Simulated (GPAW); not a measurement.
# Bands by layer and vacuum level of monolayer ScHCl, part 4 of 4

Aim: the bands that angle-resolved photoemission would see on monolayer ScHCl, and the vacuum level.

GPAW 26.7.0; DFT, LDA, PAW datasets of GPAW, plane waves, scalar-relativistic.

So far: Set-up; The crystal that the slab is cut from; Relaxing the atoms; Bands by layer.

### Step 4. Bands by layer (continued)

Peaks of A(k,E) at the labelled points: for each region the eleven nearest the zero at most, each over 6 % of that point's highest, and the highest may be left out; weight and spread sum the levels within three half widths or 0.3 eV, so near peaks share levels. Peaks of the spectral function, the first 40 of 54 rows:

| point | weight on | E (eV) | A (1/eV) | weight near the peak | rms spread of levels (eV) |
| --- | --- | --- | --- | --- | --- |
| K | total | -6.74 | 3.997 | 4 | 0.201 |
| K | total | -6.36 | 4.151 | 4 | 0.201 |
| K | total | -5.52 | 4.774 | 4 | 0.13 |
| K | total | -1.5 | 1.653 | 1 | 0 |
| K | total | 1.32 | 3.725 | 3 | 0.203 |
| K | top | -6.74 | 1.767 | 1.816 | 0.2 |
| K | top | -6.36 | 1.881 | 1.816 | 0.2 |
| K | top | -5.56 | 1.8 | 1.244 | 0.112 |
| K | top | -1.5 | 0.147 | 0.08 | 0 |
| K | top | 1.32 | 1.019 | 0.776 | 0.192 |
| K | middle | -6.74 | 0.462 | 0.367 | 0.194 |
| K | middle | -6.36 | 0.39 | 0.367 | 0.194 |
| K | middle | -5.32 | 2.323 | 1.512 | 0.067 |
| K | middle | -1.5 | 1.36 | 0.839 | 0 |
| K | middle | 1.32 | 1.687 | 1.448 | 0.211 |
| Γ | total | -7.16 | 1.651 | 1 | 0 |
| Γ | total | -5 | 2.52 | 5 | 0.213 |
| Γ | total | -4.5 | 6.674 | 6 | 0.321 |
| Γ | total | -3.96 | 2.387 | 5 | 0.232 |
| Γ | total | 0.54 | 5.383 | 5 | 0.23 |
| Γ | total | 0.98 | 4.38 | 7 | 0.401 |
| Γ | total | 1.48 | 3.85 | 4 | 0.248 |
| Γ | top | -7.16 | 0.558 | 0.335 | 0 |
| Γ | top | -4.5 | 3.164 | 2.563 | 0.273 |
| Γ | top | 0.54 | 1.239 | 1.127 | 0.228 |
| Γ | top | 1 | 0.999 | 1.686 | 0.412 |
| Γ | top | 1.48 | 1.04 | 0.998 | 0.246 |
| Γ | middle | -7.16 | 0.536 | 0.33 | 0 |
| Γ | middle | -5.04 | 0.492 | 0.398 | 0.246 |
| Γ | middle | -4.5 | 0.345 | 0.873 | 0.497 |
| Γ | middle | -3.94 | 0.803 | 0.602 | 0.237 |
| Γ | middle | 0.54 | 2.904 | 2.746 | 0.231 |
| Γ | middle | 0.98 | 2.384 | 3.628 | 0.388 |
| Γ | middle | 1.48 | 1.77 | 2.004 | 0.246 |
| M | total | -7.52 | 2.164 | 2 | 0.16 |
| M | total | -7.26 | 2.191 | 2 | 0.16 |
| M | total | -5.78 | 3.632 | 4 | 0.269 |
| M | total | -5.18 | 5.151 | 5 | 0.257 |
| M | total | -1.62 | 1.67 | 1 | 0 |
| M | total | -0.08 | 1.711 | 1 | 0 |

The planar mean, electrostatic potential oscillates, so the rows of the table below give means over windows of 1 Å about each position, cut where the curve ends. Its maxima inside the range that stand out by 2 % of the span (Å: eV): 8.3: -4.95, 10.4: -0.0752, 12.5: -4.95. Its minima: 7.6: -17.5, 9.1: -14.8, 11.6: -14.8, 13.2: -17.5.

From the Fermi level. The planar mean, electrostatic potential by z; means over each step:

```
z (Å)  planar mean, electrostatic potential (eV)
    0                                       4.02
    1                                       4.02
    2                                       4.02
    3                                       4.02
    4                                       4.02
    5                                       4.01
    6                                       3.65
    7                                      -4.92
    8                                      -9.69
    9                                      -11.9
   10                                      -3.59
   11                                      -6.84
   12                                      -10.0
   13                                      -11.9
   14                                     -0.518
   15                                       3.87
   16                                       4.02
   17                                       4.02
   18                                       4.02
   19                                       4.02
   20                                       4.02
```

The DOS has structure finer than the step of the table below, so its rows give means over 1 eV, whole bins alone (the curve runs from -18.9 to 2.15 eV). Peaks (eV: height): -17.1: 8.28, -7.5: 3.50, -5.8: 6.38, -5.2: 9.18, -1.4: 3.09, 1.1: 7.18, 1.8: 4.68.

DOS against E, zero at the Fermi level; means over each step:

```
E (eV)  DOS (states/eV/cell)
   -18                 0.349
   -17                  3.65
   -16                5.0e-5
   -15                     0
   -14                     0
   -13                     0
   -12                     0
   -11                     0
   -10                     0
    -9               0.00430
    -8                 0.855
    -7                  2.92
    -6                  4.80
    -5                  6.60
    -4                 0.824
    -3                7.5e-5
    -2                 0.481
    -1                  1.24
     0                  1.27
     1                  4.63
```

Electrostatic potential energy averaged over the atom's compensation charge by atom:

```
atom  electrostatic potential energy averaged over the atom's compensation charge (eV)
 Cl1                                                                              -192
 Sc2                                                                               -72
  H3                                                                               -45
  H4                                                                               -45
 Sc5                                                                               -72
 Cl6                                                                              -192
```

States with weight above 0.08 nearest the zero at K of the zone, within the window kept, -8.0 to 1.6 eV (levels that the program groups as degenerate share a row):

```
E (eV)  weight, total  weight, top  weight, middle
 -6.75           2.00         0.89            0.23
 -6.35           2.00         0.93            0.14
 -5.60           1.00         0.47            0.06
 -5.55           1.00         0.48            0.05
 -5.32           2.00         0.30            1.41
 -1.50           1.00         0.08            0.84
  1.30           2.00         0.56            0.87
```

States with weight above 0.08 nearest the zero at Γ of the zone, within the window kept, -8.0 to 1.6 eV (levels that the program groups as degenerate share a row):

```
E (eV)  weight, total  weight, top  weight, middle
 -7.15           1.00         0.34            0.33
 -5.04           1.00         0.36            0.27
 -4.53           2.00         0.96            0.07
 -4.49           2.00         0.98            0.06
 -3.93           1.00         0.26            0.47
  0.52           2.00         0.43            1.15
  0.56           1.00         0.26            0.48
  1.00           2.00         0.44            1.12
  1.49           2.00         0.56            0.88
```

States with weight above 0.08 nearest the zero at M of the zone, within the window kept, -8.0 to 1.6 eV (levels that the program groups as degenerate share a row):

```
E (eV)  weight, total  weight, top  weight, middle
 -7.24           1.00         0.48            0.04
 -5.85           1.00         0.37            0.25
 -5.74           1.00         0.43            0.13
 -5.30           1.00         0.12            0.77
 -5.23           1.00         0.28            0.45
 -5.05           1.00         0.49            0.02
 -5.02           1.00         0.50            0.01
 -1.63           1.00         0.16            0.68
 -0.08           1.00         0.29            0.41
  1.10           1.00         0.16            0.67
```

The largest force component on a free atom is 0.027 eV/Å, so the atoms are at rest for these settings too.

### Step 5. What came out

```json
{"work function": "4.02 eV"}
```

What this shows: The Fermi level of monolayer ScHCl lies 4.02 eV below the vacuum. The structure comes from a computed Materials Project entry, not from a measurement. Runs of this task that aren't shown: a run on the same cell and settings as one shown (GPAW). Small or evenly spaced maxima in the DOS and spectra can be ripples of the k-mesh.

Wall times of the underlying runs (GPAW, LDA, ScHCl, 6 atoms, cutoff 500 eV), all on 4 MPI ranks of Arm Neoverse V1, shared host:

| run | k-mesh | dense mesh | wall time |
| --- | --- | --- | --- |
| SCF and bands (stopped at its time limit) | 14×14×14 | 16×16×16 | 15 min |
| relaxation | 12×12×1 | – | 13 min |
| SCF and bands | 12×12×1 | – | 3.4 min |

[Logs are printed without paths, hosts, clocks, repeated set-up lines and the standing remarks that a program may print on its own settings, such as how far it seeks lower states.]

[Hosts, paths, dates, database ids (printed as entryN), source tags and the programs' standing remarks are cut or masked in the printed files.]

[Maps of the electrostatic potential energy from the unnamed code leave out the sawtooth potential of an applied field or a dipole correction, so their vacuum need not be flat; work functions include it.]
